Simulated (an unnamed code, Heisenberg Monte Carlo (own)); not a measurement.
## MnTlCl3: checking a spin model with pencil and paper

Task: from a short table of exchange couplings for MnTlCl3, derive the molecular field and what follows from it.

Calculated with the unnamed code; PBEsol with U = 4 eV on Mn d; plane-wave spin-polarised DFT, collinear, PAW, exchange couplings from one run's states; PAW set soft_1.

In doubt: couplings from runs with rigid moments are approximate, which bears on exchange couplings and what follows from them.

**1. The structure**

It takes space group Pm-3m (No. 221, cubic). The conventional cell has a = 5.069 Å, b = 5.069 Å, c = 5.069 Å, α = 90.00°, β = 90.00°, γ = 90.00°. Nearest to Mn lie 6 Cl at 2.53 Å. Tl has 12 Cl at 3.58 Å nearest. Cl has 2 Mn at 2.53 Å nearest. Farther neighbours and most contacts between anions are not listed.

Coordinates:

```cif
data_structure
_symmetry_space_group_name_H-M 'Pm-3m'
_symmetry_Int_Tables_number 221
_cell_length_a 5.0693
_cell_length_b 5.0693
_cell_length_c 5.0693
_cell_angle_alpha 90.000
_cell_angle_beta 90.000
_cell_angle_gamma 90.000
_cell_volume 130.27
loop_
_atom_site_label
_atom_site_type_symbol
_atom_site_symmetry_multiplicity
_atom_site_Wyckoff_symbol
_atom_site_fract_x
_atom_site_fract_y
_atom_site_fract_z
_atom_site_occupancy
Mn1 Mn 1 b 0.50000 0.50000 0.50000 1
Tl1 Tl 1 a 0.00000 0.00000 0.00000 1
Cl1 Cl 3 c 0.00000 0.50000 0.50000 1
```

**2. Given**

input.yaml reads:

```yaml
crystal:
  lattice:
    - [10.138546, 0.0, 0.0]
    - [5.069273, 5.069273, 0.0]
    - [5.069273, 0.0, 5.069273]
  atoms:
    - { symbol: Mn, position: [0.75, 0.5, 0.5], spin: 4.4 }
    - { symbol: Mn, position: [0.25, 0.5, 0.5], spin: -4.4 }
    - { symbol: Tl, position: [0.0, 0.0, 0.0] }
    - { symbol: Tl, position: [0.5, 0.0, 0.0] }
    - { symbol: Cl, position: [0.5, 0.5, 0.5] }
    - { symbol: Cl, position: [0.0, 0.5, 0.5] }
    - { symbol: Cl, position: [0.0, 0.5, 0.0] }
    - { symbol: Cl, position: [0.5, 0.5, 0.0] }
    - { symbol: Cl, position: [0.0, 0.0, 0.5] }
    - { symbol: Cl, position: [0.5, 0.0, 0.5] }
magnetization:
  spin_polarized: true
kpoints:
  mp_grid: { grid: [3, 6, 6] }
  band_path:
    path:
      - [0.0, 0.0, 0.0]
      - [0.0, 0.5, 0.0]
      - [0.25, 0.625, 0.25]
      - [0.75, 0.75, 0.375]
      - [0.0, 0.0, 0.0]
      - [0.5, 0.5, 0.5]
      - [0.5, 0.75, 0.25]
    npoints: 11
hamiltonian:
  xc: pbesol
  hubbard:
    sites: [{ species: Mn, l: d, u_eff: 4.0, starting_ns: occupation_matrices }]
  pseudopotentials: { kind: paw, paw: { folder: soft_1 }, xc_functional: pbe }
scf:
  occupations: { method: fermi_dirac, width: 0.05 }
  lower_state_search: "off"
output:
  write_bands: true
  eigenstates:
    nscf_kmesh: { grid: [3, 6, 6] }
    top_band: c98
    exchange_couplings: { magnetic: [{ species: Mn }] }
checkpoint:
  read: ground.run
```

Started as:

```console
$ dft run input.yaml --threads 4 --pin off --max-ram 8192MiB --backend cpu --events-out ev --progress --plain --runs-dir out
```

Numbers of over 12 decimals in the logs are rounded to 6 here.

The log of the run:

```text
[...]
k-point 0 ↑: bands = [... 45 lower, 3.3342, 3.4581, 3.4581, 3.4581, 7.5973, 8.4429, 8.4429, 8.4429, ... 12 higher]
  k-point 1 ↑: bands = [... 45 lower, 3.3016, 3.3262, 3.3325, 3.4597, 7.9645, 8.4458, 8.4553, 8.4553, ... 12 higher]
  k-point 2 ↑: bands = [... 45 lower, 2.9565, 3.1359, 3.3291, 3.4628, 7.9626, 8.1015, 8.4506, 8.5250, ... 12 higher]
  k-point 9 ↓: bands = [... 45 lower, 3.0545, 3.1980, 3.3340, 3.4886, 7.9630, 8.1137, 8.4148, 8.5482, ... 12 higher]
Occupation matrices written to <dir>
[key lines of the parts left out:]
SCF converged after 11 iterations
Magnetization: 0.0000 μB (49.0000 up, 49.0000 down)
Free energy (F): -36706.046553 eV
Fermi energy:    5.593160 eV
```

Elapsed: 2.5 min, on 4 threads of Arm Neoverse V1, shared host; peak memory 2.4 GiB; 9.7 min of CPU time.

This run about the antiferromagnetic state, at constrained moments, gave the couplings below. The convention is E = −Σ J_ij e_i·e_j over ordered pairs of unit vectors, so every pair counts twice and J > 0 favours parallel moments. The Mn atoms that carry the moments see the same couplings, so one of them stands for all; s is +1 for neighbours whose moment is parallel in this state and −1 for opposed ones.

```tsv
distance (Å)	neighbours z	s	J (meV)
5.07	6	-1	-1.68
7.17	12	+1	-0.103
```

Shells beyond 7.17 Å are left out: from this cut on the running sum stays, over the next shells, within 2.5 % of the sum out to 10.1 Å, so closeness to the program's value is partly built in; the exercise shows the formula.

**3. Mean-field temperature**

Replace the neighbours of one spin by their thermal mean, ⟨e_j⟩ = s_j m ẑ. Since each pair enters the energy twice, the spin feels E = −h e_z with h = 2 J₀ m and J₀ = Σ z s J. A classical unit vector in this field has m = L(h/k_BT), and the Langevin function starts as L(x) ≈ x/3. A solution with m ≠ 0 first appears where 2 J₀/(3 k_BT) = 1.

| distance (Å) | z × s × J | term (meV) | running J₀ (meV) | 2 J₀/3k_B (K) |
| --- | --- | --- | --- | --- |
| 5.07 | 6 × (-1) × (-1.68) | 10.1 | 10.1 | 78.0 |
| 7.17 | 12 × (+1) × (-0.103) | -1.24 | 8.84 | 68.4 |

With k_B = 0.08617 meV/K: T = 2 × 8.844 / (3 × 0.08617) = 68.4 K. The program, summing all shells, gives 69.3 K.

**4. A check against total energies**

The energy of a collinear order is −Σ z s J a spin, with the signs s of that order. Summed by program over every pair out to 10.1 Å, against the free energies of self-consistent runs at a smearing of 0.05 eV (meV a magnetic atom, above «antiferro q=(1/2,1/2,1/2) +−»; q in fractions of the reciprocal vectors of the smallest cell):

| typed order | from the couplings | self-consistent | largest moment (μB) |
| --- | --- | --- | --- |
| antiferro q=(0,1/2,1/2) +− | 5.17 | 6.31 | 4.46 |
| antiferro q=(0,0,1/2) +− | 11.8 | 15.1 | 4.48 |
| ferro + | 20.3 | 26.9 | 4.49 |

**5. Summary of results**

```json
{
 "J₀ from the table": "8.84 meV",
 "mean-field temperature by hand": "68.4 K",
 "mean-field temperature of the program": "69.3 K"
}
```

**Reading.** The table gives J₀ = 8.84 meV and a mean-field temperature of 68.4 K, 1.2 % from the program's value. Summed by distance, the neighbours at 5.07 Å support the order most, with 10.1 meV. The negative terms, 1 of 2, work against the order and lower J₀ by 1.24 meV together. The couplings miss the energies of the other orders by up to 25 %; leaving out the last 1 Å of pairs moves the sums by under 0.01 meV. Fluctuations lower the estimate: 42.8 K by Tyablikov, 44.6 K by Monte Carlo (own code), smoothed heat-capacity peak and 48.7 K by its susceptibility peak, against 69.3 K in mean field.

What this leaves open: In sibling runs with other settings (the kind of rotation, the Hubbard U and strain; 1 of 12 at rigid moments) the mean-field temperature, where this order stays the lowest by its couplings, runs from 11.4 to 281 K. This exercise is set only for crystals whose listed pairs give the program's mean-field value within 4 %, so that agreement is no test of the method. Temperatures are for classical spins of fixed length. The cell is a computed entry of a database, at its computed volume; whether it is the phase that this substance takes at low temperature was not checked, so the results belong to this structure alone. The program's own search for lower states was off in the run that this rests on.

[Logs and program files are shortened in this print: banners, set-up blocks, solver, clock and traceback lines can be left out without a mark of their own.]

[Logs are printed without paths, hosts, clocks, repeated set-up lines and the standing remarks that a program may print on its own settings, such as how far it seeks lower states.]

[Hosts, paths, dates, database ids (printed as entryN), source tags and the programs' standing remarks are cut or masked in the printed files.]

[Where a cell is said to come from a database of computed structures, the database is the Materials Project.]
